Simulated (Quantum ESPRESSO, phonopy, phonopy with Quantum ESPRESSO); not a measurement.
# CaF2 (Fm-3m): a volume series of phonon spectra, part 8 of 8

Which modes of CaF2 drive its thermal expansion?

Experimental results on record:
- heat capacity C_P per formula unit 68.7 J/mol/K near room temperature (given in “High-Throughput Prediction of Finite-Temperature Properties using the Quasi-Harmonic Approximation”, 2016, arXiv:1603.06924)

Quantum ESPRESSO 7.5; DFT LDA, scalar-relativistic, plane waves, GBRV ultrasoft pseudopotentials.

So far. Step 24 (Phonons, V/V0 0.97): No mode is imaginary beyond numerical noise along the path. The highest zone-centre mode (no LO–TO term) moved by +5.1 % for a volume change of -3.0 %. Step 24 (Phonons, V/V0 0.97): The time given is that of the 2 pw.x runs on displaced cells behind this step.

**25. Ground state at this cell, V/V0 1.05**

A tight ground state at this cell gives the energy of this member; its pressure is the stress at this cutoff, which can carry an offset from the finite basis.

This step: DFT LDA, scalar-relativistic, plane waves, GBRV ultrasoft pseudopotentials (Quantum ESPRESSO 7.5).

System of this step: CaF2. The structure is cubic, space group Fm-3m (No. 225). Conventional cell: a = 5.413 Å, b = 5.413 Å, c = 5.413 Å, α = 90.00°, β = 90.00°, γ = 90.00°. Ca has 8 F at 2.34 Å nearest. Nearest to F lie 4 Ca at 2.34 Å. Farther neighbours and most contacts between anions are not listed.

Input file scf.in:

```
&control
   calculation = 'scf'
   prefix = 'x'
   outdir = './tmp'
   pseudo_dir = './pseudo'
   tprnfor = .true.
   tstress = .true.
/
&system
   ibrav = 0
   nat = 3
   ntyp = 2
   ecutwfc = 45.0
   ecutrho = 270.0
   occupations = 'fixed'
   nbnd = 14
/
&electrons
   conv_thr = 1.0d-12
   mixing_beta = 0.7
   electron_maxstep = 100
/
ATOMIC_SPECIES
 Ca     40.0780  Ca.upf
 F      18.9984  F.upf
CELL_PARAMETERS angstrom
     0.000000000    2.706697678    2.706697678
     2.706697678    0.000000000    2.706697678
     2.706697678    2.706697678    0.000000000
ATOMIC_POSITIONS crystal
 Ca     0.000000000   0.000000000   0.000000000
 F      0.250000000   0.250000000   0.250000000
 F      0.750000000   0.750000000   0.750000000
K_POINTS automatic
 4 4 4 0 0 0
```

The run is started by

```sh
OMP_NUM_THREADS=1 mpirun -n 8 pw.x -nk 8 -in scf.in > scf.out
```

Log:

```text
[banner, memory and clock lines left out]
Program PWSCF v.7.5

     Message from routine setup:
     using ibrav=0 with symmetry is DISCOURAGED, use correct ibrav instead

     G-vector sticks info

     bravais-lattice index     =            0
     lattice parameter (alat)  =       7.2336  a.u.
     unit-cell volume          =     267.6368 (a.u.)^3
     number of atoms/cell      =            3
     number of atomic types    =            2
     number of electrons       =        24.00
[...]
atom    3 type  2   force =     0.00000000   -0.00000000    0.00000000

     Total force =     0.000000     Total SCF correction =     0.000000

     Computing stress (Cartesian axis) and pressure

          total   stress  (Ry/bohr**3)                   (kbar)     P=      -44.42
[...]
0.00000000  -0.00030196   0.00000000            0.00      -44.42        0.00
   0.00000000   0.00000000  -0.00030196            0.00        0.00      -44.42

     XML data file, charge density, pseudopotentials, collected wavefunctions
[key lines of the parts left out:]
!    total energy              =    -172.59239620 Ry
convergence has been achieved in  13 iterations
```

Run time: 1.4 s. Hardware: 8 MPI ranks of Arm Neoverse V2, shared host; 11 s of CPU time.

The run ends at a pressure of -4.44 GPa.

**26. Born charges and dielectric tensor**

In a polar crystal the Born charges and ε∞ give the long-range dipole term that a finite supercell misses. They are those of this k-mesh and were not tested on a denser one; where the gap is small they converge slowly, and the LO modes with them.

Input file ph.in:

```
phonons
&inputph
   prefix = 'x'
   outdir = './tmp'
   fildyn = 'x.dyn'
   tr2_ph = 1.0d-18
   epsil = .true.
/
0.000000000 0.000000000 0.000000000
```

scf.in is that of step 25.

The run is started by

```sh
OMP_NUM_THREADS=1 mpirun -n 8 ph.x -nk 8 -in ph.in > ph.out
```

Log:

```text
[banner, memory and clock lines left out]
Program PHONON v.7.5

     ./tmp/x.save/

     IMPORTANT: XC functional enforced from input :
     Exchange-correlation= PZ
                           (   1   1   0   0   0   0   0)
     Any further DFT definition will be discarded
     Please, verify this is what you really want

     G-vector sticks info

     Check: negative core charge=   -0.000002
     Reading collected, re-writing distributed wavefunctions in ./tmp/

     Number and degeneracy of irreps per q-point
       N         xq(1)         xq(2)         xq(3)   N irreps
[...]
freq (    1) =      -0.351321 [THz] =     -11.718812 [cm-1]
     freq (    2) =      -0.351321 [THz] =     -11.718812 [cm-1]
     freq (    3) =      -0.351321 [THz] =     -11.718812 [cm-1]
[...]
freq (    8) =       9.364686 [THz] =     312.372286 [cm-1]
     freq (    9) =       9.364686 [THz] =     312.372286 [cm-1]
 **************************************************************************

     Mode symmetry, O_h (m-3m)  point group:

     freq (   1-   3) =        -11.7  [cm-1]   --> T_1u G_15  G_4- I
     freq (   4-   6) =        243.6  [cm-1]   --> T_1u G_15  G_4- I
     freq (   7-   9) =        312.4  [cm-1]   --> T_2g G_25' G_5+ R
```

Wall time 18 s (8 MPI ranks); 2.3 min of CPU time.

The Born charges sum to zero within 0.0088 e; the rest is removed before use. Acoustic frequencies in this log differ from zero by the error of the sum rule, which ph.x does not impose.

**27. A displaced supercell**

One atom (for the harmonic constants) or a pair of atoms (for the cubic ones) is moved by a few hundredths of an ångström; the forces on all atoms give a column of force constants. The threshold is tight because the forces are small.

System of this step: CaF2. It takes space group Imm2 (No. 44, orthorhombic). The conventional cell has a = 7.656 Å, b = 10.827 Å, c = 7.656 Å, α = 90.00°, β = 90.00°, γ = 90.00°. Nearest to Ca lie 8 F at 2.33 to 2.36 Å. Nearest to Ca lie 8 F at 2.34 Å. Ca has 8 F at 2.34 Å nearest. F has 4 Ca at 2.33 to 2.34 Å nearest. Farther neighbours and most contacts between anions are not listed.

Input file disp-00001.in:

```
&control
   calculation = 'scf'
   prefix = 'x'
   outdir = './tmp'
   pseudo_dir = './pseudo'
   tprnfor = .true.
   disk_io = 'none'
/
&system
   ibrav = 0
   nat = 24
   ntyp = 2
   ecutwfc = 45.0
   ecutrho = 270.0
   occupations = 'fixed'
   nbnd = 98
/
&electrons
   conv_thr = 1.0d-11
   mixing_beta = 0.7
   electron_maxstep = 100
/
ATOMIC_SPECIES
 Ca     40.0780  Ca.upf
 F      18.9984  F.upf
CELL_PARAMETERS angstrom
     0.000000000    5.413395355    5.413395355
     5.413395355    0.000000000    5.413395355
     5.413395355    5.413395355    0.000000000
ATOMIC_POSITIONS crystal
 Ca     0.002612434   0.000000000   0.000000000
 Ca     0.500000000   0.000000000   0.000000000
 Ca     0.000000000   0.500000000   0.000000000
 Ca     0.500000000   0.500000000   0.000000000
 Ca     0.000000000   0.000000000   0.500000000
 Ca     0.500000000   0.000000000   0.500000000
 Ca     0.000000000   0.500000000   0.500000000
 Ca     0.500000000   0.500000000   0.500000000
 F      0.125000000   0.125000000   0.125000000
 F      0.625000000   0.125000000   0.125000000
 F      0.125000000   0.625000000   0.125000000
 F      0.625000000   0.625000000   0.125000000
 F      0.125000000   0.125000000   0.625000000
 F      0.625000000   0.125000000   0.625000000
 F      0.125000000   0.625000000   0.625000000
 F      0.625000000   0.625000000   0.625000000
 F      0.375000000   0.375000000   0.375000000
 F      0.875000000   0.375000000   0.375000000
 F      0.375000000   0.875000000   0.375000000
 F      0.875000000   0.875000000   0.375000000
 F      0.375000000   0.375000000   0.875000000
 F      0.875000000   0.375000000   0.875000000
 F      0.375000000   0.875000000   0.875000000
 F      0.875000000   0.875000000   0.875000000
K_POINTS automatic
 3 3 3 0 0 0
```

The run is started by

```sh
OMP_NUM_THREADS=1 mpirun -n 4 pw.x -nk 4 -in disp-00001.in > disp-00001.out
```

Log:

```text
[banner, memory and clock lines left out]
Program PWSCF v.7.5

     Message from routine setup:
     using ibrav=0 with symmetry is DISCOURAGED, use correct ibrav instead

     G-vector sticks info

     bravais-lattice index     =            0
     lattice parameter (alat)  =      14.4672  a.u.
     unit-cell volume          =    2141.0945 (a.u.)^3
     number of atoms/cell      =           24
     number of atomic types    =            2
     number of electrons       =       192.00
[...]
atom    1 type  1   force =     0.00000000   -0.00414856   -0.00414856
     atom    2 type  1   force =     0.00000000    0.00155433    0.00155433
     atom    3 type  1   force =     0.00084000   -0.00055722    0.00071418
[...]
atom   23 type  2   force =    -0.00009926    0.00045597    0.00045597
     atom   24 type  2   force =     0.00001813    0.00036974    0.00036974

     Total force =     0.006942     Total SCF correction =     0.000001
     Message from routine punch:
     Nothing written, as per user request (disk_io='none')
[key lines of the parts left out:]
!    total energy              =   -1380.73909475 Ry
convergence has been achieved in  14 iterations
```

Elapsed: 86 s, on 4 MPI ranks.

**28. Phonons, V/V0 1.05**

This step: DFT LDA, scalar-relativistic, plane waves, GBRV ultrasoft pseudopotentials (phonopy with Quantum ESPRESSO 4.10.0 / 7.5).

The job ended after 2 min (8 threads).

Phonopy, LO-TO term from ph.x's tensors. Phonon branches along the path, in cm⁻¹:

| point | branch 1 | branch 2 | branch 3 | branch 4 | branch 5 | branch 6 | branch 7 | branch 8 | branch 9 |
| --- | --- | --- | --- | --- | --- | --- | --- | --- | --- |
| Γ | 0 | 0 | 0 | 244 | 244 | 313 | 313 | 313 | 461 |
| halfway | 108 | 108 | 199 | 222 | 222 | 243 | 319 | 319 | 434 |
| X | 132 | 175 | 175 | 186 | 186 | 315 | 319 | 319 | 381 |
| halfway | 136 | 181 | 184 | 185 | 200 | 306 | 316 | 319 | 376 |
| U | 147 | 179 | 198 | 208 | 230 | 282 | 308 | 321 | 364 |
| jump to K | 147 | 179 | 198 | 208 | 230 | 282 | 308 | 321 | 364 |
| halfway | 120 | 127 | 187 | 224 | 265 | 273 | 286 | 322 | 410 |
| Γ | 0 | 0 | 0 | 244 | 244 | 313 | 313 | 313 | 461 |
| halfway | 102 | 102 | 158 | 248 | 248 | 298 | 298 | 304 | 423 |
| L | 142 | 142 | 240 | 267 | 267 | 268 | 268 | 327 | 344 |
| halfway | 162 | 184 | 193 | 224 | 259 | 274 | 281 | 342 | 345 |
| W | 152 | 165 | 196 | 251 | 251 | 265 | 265 | 346 | 352 |
| halfway | 140 | 172 | 191 | 206 | 206 | 298 | 305 | 328 | 372 |
| X | 132 | 175 | 175 | 186 | 186 | 315 | 319 | 319 | 381 |

The phonon branches as a text plot (rows in cm⁻¹):

```
    451 |*****                     ********
    432 |     **                 **        **
    413 |       ***             *            **
    394 |          **
    375 |            *****    **               *             ****
    355 |                 ****                  *      ******
    336 |                  *****                 ********  ***
    317 |******************     ***********     **            ***
    298 |  **      **  *** *     ****      *****             **
    279 |    *    *       * *****              ** ******   **
    259 |                  ********          ***************
    240 |*********         ***     **********   ******  ** **
    221 |     ****       **********            *    * **    *
    202 |     *******  ****                          **  ******
    183 |            ******     *            **      ****    ****
    163 |    *    ***      ***              *       **********
    144 |         ***  ****   ** **             *****     *****
    125 |       **   **         *          * ***               **
    106 |  ** **                 ****       *
     86 |    *                   **      ***
     67 |                          **
     48 | ***                        *  ***
     29 | *                          *  *
     10 |*                            **
         Γ           X  U|K            Γ         L        W     X
```

No mode is imaginary beyond numerical noise along the path. The highest zone-centre mode (no LO–TO term) moved by -7.8 % for a volume change of +5.0 %.

The time given is that of the 2 pw.x runs on displaced cells behind this step.

**29. Mode Grüneisen parameters**

This step: DFT LDA, scalar-relativistic, plane waves, GBRV ultrasoft pseudopotentials (phonopy 4.10.0).

Numbers from this step:

| Quantity | Value |
| --- | --- |
| share of modes with a negative Grüneisen parameter | 0 |

Mean Grüneisen, by row:

| T (K) | heat-capacity-weighted mean | root mean square |
| --- | --- | --- |
| 50 | 1.448 | 1.586 |
| 100 | 1.685 | 1.79 |
| 200 | 1.731 | 1.816 |
| 300 | 1.734 | 1.814 |
| 500 | 1.733 | 1.812 |
| 800 | 1.733 | 1.811 |

The mean mode Grueneisen parameter by wavenumber:

| wavenumber (cm⁻¹) | mean mode Grueneisen parameter |
| --- | --- |
| 8 | - |
| 24 | 0.773 |
| 40 | 1.57 |
| 57 | 1.11 |
| 73 | 1.17 |
| 89 | 1.32 |
| 105 | 0.995 |
| 122 | 1.13 |
| 138 | 1.03 |
| 154 | 0.966 |
| 170 | 1.53 |
| 186 | 1.9 |
| 202 | 1.91 |
| 219 | 2.06 |
| 235 | 1.96 |
| 251 | 1.94 |
| 267 | 2.04 |
| 284 | 2.06 |
| 300 | 2.01 |
| 316 | 1.97 |
| 332 | 1.84 |
| 348 | 1.7 |
| 364 | 1.49 |
| 381 | 1.36 |
| 397 | 1.25 |
| 413 | 1.22 |
| 429 | 1.18 |
| 446 | 1.17 |
| 462 | 1.16 |
| 478 | 1.16 |

Volume series, by row:

| V/V0 | V (Å³/atom) | pressure (GPa) | E - E0 (meV/atom) | gap (eV) | zero-point energy (meV/atom) | lowest on the path (cm⁻¹) | highest at Gamma without the LO-TO term (cm⁻¹) |
| --- | --- | --- | --- | --- | --- | --- | --- |
| 0.97 | 12.21 | 3.306 | 3.939 | 7.546 | 52.9 | 0 | 356.4 |
| 0.985 | 12.4 | 1.58 | 0.978 | 7.45 | 51.55 | 0 | 347.7 |
| 1 | 12.59 | -0.009 | 0 | 7.356 | 50.22 | 0 | 339.2 |
| 1.015 | 12.78 | -1.471 | 0.849 | 7.264 | 48.93 | 0 | 331 |
| 1.03 | 12.97 | -2.815 | 3.312 | 7.175 | 47.65 | 0 | 323 |
| 1.05 | 13.22 | -4.442 | 8.943 | 7.06 | 46 | 0 | 312.7 |

Table of optical frequency at Gamma without the LO-TO term by V/V0:

| V/V0 | mode 4 (cm⁻¹) | mode 7 (cm⁻¹) |
| --- | --- | --- |
| 0.9700 | 301 | 356 |
| 0.9850 | 290 | 348 |
| 1.0000 | 279 | 339 |
| 1.0150 | 268 | 331 |
| 1.0300 | 258 | 323 |
| 1.0500 | 244 | 313 |

Grüneisen at points, by row:

| point | branch | frequency (cm⁻¹) | mode Grüneisen parameter |
| --- | --- | --- | --- |
| Γ | 4 | 278.9 | 2.57 |
| Γ | 6 | 339.2 | 1.64 |
| Γ | 9 | 487.6 | 1.15 |
| X | 1 | 159.6 | 3.51 |
| X | 2 | 198.2 | 1.07 |
| X | 4 | 202.1 | 2.71 |
| X | 6 | 334.8 | 1.23 |
| X | 7 | 350.7 | 1.96 |
| X | 9 | 405.3 | 1.28 |
| U | 1 | 174.4 | 3.12 |
| U | 2 | 189.1 | 0.96 |
| U | 3 | 223.6 | 2.38 |
| U | 4 | 230.8 | 1.9 |
| U | 5 | 250.7 | 1.45 |
| U | 6 | 303.3 | 1.6 |
| U | 7 | 340.9 | 2.07 |
| U | 8 | 345.9 | 1.61 |
| U | 9 | 388.7 | 1.37 |
| K | 1 | 174.4 | 3.12 |
| K | 2 | 189.1 | 0.96 |
| K | 3 | 223.6 | 2.38 |
| K | 4 | 230.8 | 1.9 |
| K | 5 | 250.7 | 1.45 |
| K | 6 | 303.3 | 1.6 |
| K | 7 | 340.9 | 2.07 |
| K | 8 | 345.9 | 1.61 |
| K | 9 | 388.7 | 1.37 |
| L | 1 | 146.3 | 0.49 |
| L | 3 | 276.2 | 2.71 |
| L | 4 | 294.1 | 1.82 |
| L | 6 | 302.5 | 2.47 |
| L | 8 | 349.7 | 1.4 |
| L | 9 | 354.5 | 0.6 |
| W | 1 | 179.8 | 3.1 |
| W | 2 | 191 | 2.8 |
| W | 3 | 213.8 | 1.5 |
| W | 4 | 259.3 | 0.69 |
| W | 6 | 300.2 | 2.44 |
| W | 8 | 374.2 | 1.65 |
| W | 9 | 376.2 | 1.37 |

**30. Free-energy fit**

Numbers from this step:

```yaml
volume_expansion_coefficient_at_300_k: 56.27 1e-6/K
isothermal_bulk_modulus_at_300_k: 90.71 GPa
c_p_at_300_k: 22.43 J/mol-atom/K
grueneisen_parameter_at_300_k: 1.816
```

Table of energy (each curve on its own zero) by volume; values in meV/atom:

| volume (Å³/atom) | static | F at 0 K | F at 300 K | F at 900 K |
| --- | --- | --- | --- | --- |
| 12.213 | 3.94 | 7.3 | 9.85 | 19.6 |
| 12.402 | 0.98 | 2.98 | 4.59 | 10.7 |
| 12.590 | 0 | 0.68 | 1.31 | 3.58 |
| 12.779 | 0.85 | 0.23 | -0.15 | -1.76 |
| 12.968 | 3.31 | 1.42 | -0.04 | -5.61 |
| 13.220 | 8.94 | 5.4 | 2.46 | -8.48 |

Phonopy-qha, vinet fit of F(V) at each temperature; no electronic free energy. Qha vinet, by row:

| T (K) | fitted volume (Å³/atom) | alpha_V (1e-6/K) | B_T (GPa) | C_P (J/mol-atom/K) | Grueneisen |
| --- | --- | --- | --- | --- | --- |
| 75 | 12.74 | 12.73 | 97.56 | 5.442 | 1.725 |
| 100 | 12.74 | 21.74 | 97.09 | 9.229 | 1.744 |
| 125 | 12.75 | 29.86 | 96.48 | 12.54 | 1.766 |
| 150 | 12.76 | 36.45 | 95.77 | 15.18 | 1.78 |
| 175 | 12.78 | 41.67 | 94.99 | 17.22 | 1.789 |
| 200 | 12.79 | 45.81 | 94.18 | 18.8 | 1.796 |
| 225 | 12.8 | 49.15 | 93.34 | 20.03 | 1.802 |
| 250 | 12.82 | 51.91 | 92.48 | 21 | 1.807 |
| 275 | 12.84 | 54.25 | 91.6 | 21.79 | 1.812 |
| 300 | 12.86 | 56.27 | 90.71 | 22.43 | 1.816 |
| 325 | 12.87 | 58.07 | 89.8 | 22.97 | 1.821 |
| 350 | 12.89 | 59.7 | 88.89 | 23.43 | 1.827 |
| 375 | 12.91 | 61.2 | 87.97 | 23.82 | 1.832 |
| 400 | 12.93 | 62.61 | 87.04 | 24.17 | 1.837 |
| 425 | 12.95 | 63.95 | 86.11 | 24.48 | 1.843 |
| 450 | 12.97 | 65.24 | 85.16 | 24.77 | 1.848 |
| 475 | 13 | 66.49 | 84.22 | 25.03 | 1.854 |
| 500 | 13.02 | 67.73 | 83.26 | 25.27 | 1.86 |
| 525 | 13.04 | 68.95 | 82.3 | 25.5 | 1.866 |
| 550 | 13.06 | 70.16 | 81.34 | 25.71 | 1.872 |
| 575 | 13.09 | 71.38 | 80.36 | 25.92 | 1.879 |

Volume expansion coefficient, phonopy-qha, Vinet against temperature:

| temperature (K) | volume expansion coefficient, phonopy-qha, Vinet (1e-6/K) |
| --- | --- |
| 75 | 12.7 |
| 100 | 21.7 |
| 125 | 29.9 |
| 150 | 36.5 |
| 175 | 41.7 |
| 200 | 45.8 |
| 225 | 49.1 |
| 250 | 51.9 |
| 275 | 54.2 |
| 300 | 56.3 |
| 325 | 58.1 |
| 350 | 59.7 |
| 375 | 61.2 |
| 400 | 62.6 |
| 425 | 64.0 |
| 450 | 65.2 |
| 475 | 66.5 |
| 500 | 67.7 |
| 525 | 69.0 |
| 550 | 70.2 |
| 575 | 71.4 |

The fit gives a volume expansion of 56.3 × 10⁻⁶/K at 300 K.

**31. What came out**

```yaml
volume_expansion_coefficient_at_300_k: 56.27 1e-6/K
isothermal_bulk_modulus_at_300_k: 90.71 GPa
c_p_at_300_k: 22.43 J/mol-atom/K
grueneisen_parameter_at_300_k: 1.816
mean_mode_grueneisen_parameter_at_300_k: 1.73
```

What this shows: Near room temperature CaF2 expands by 56.3 × 10⁻⁶/K in volume by LDA, with C_P = 22.4 J/(mol K) per mole of atoms and B_T = 90.7 GPa. The q-mesh is coarse, and the expansion can converge slowly with it. The table stops at 575 K because beyond it the fitted volume comes within 1 % of the largest computed cell, where the fit loses its support. C_P at room temperature is 90 % of the classical 3R an atom, so the stiffest modes are still partly frozen out. A measured heat capacity per formula unit near room temperature is 68.7 J/mol/K (arXiv:1603.06924); the calculated 67.3 J/mol/K differs by -2 %. The heat-capacity-weighted Grüneisen parameter goes from 1.45 at 50 K to 1.73 at 800 K. Weighting γ by the density of states and each mode's heat capacity at 300 K, modes below 160 cm⁻¹ give about 7 % of the sum of γC that drives the expansion, those up to 330 cm⁻¹ 72 % and the rest 22 %. Among the labelled points γ is largest for branch 1 at X (160 cm⁻¹, 3.5) and smallest for branch 1 at L (146 cm⁻¹, 0.49). The supercell is small: only its own wavevectors are exact, and branches between them are interpolated and can be misplaced.

[Logs are printed without paths, hosts, clocks, repeated set-up lines and the standing remarks that a program may print on its own settings, such as how far it seeks lower states.]

[Hosts, paths, dates, database ids (printed as entryN), source tags and the programs' standing remarks are cut or masked in the printed files.]

[A step with changed settings may run another functional than the one named; its input shows which.]

[Of the runs on displaced cells, only some may be shown.]
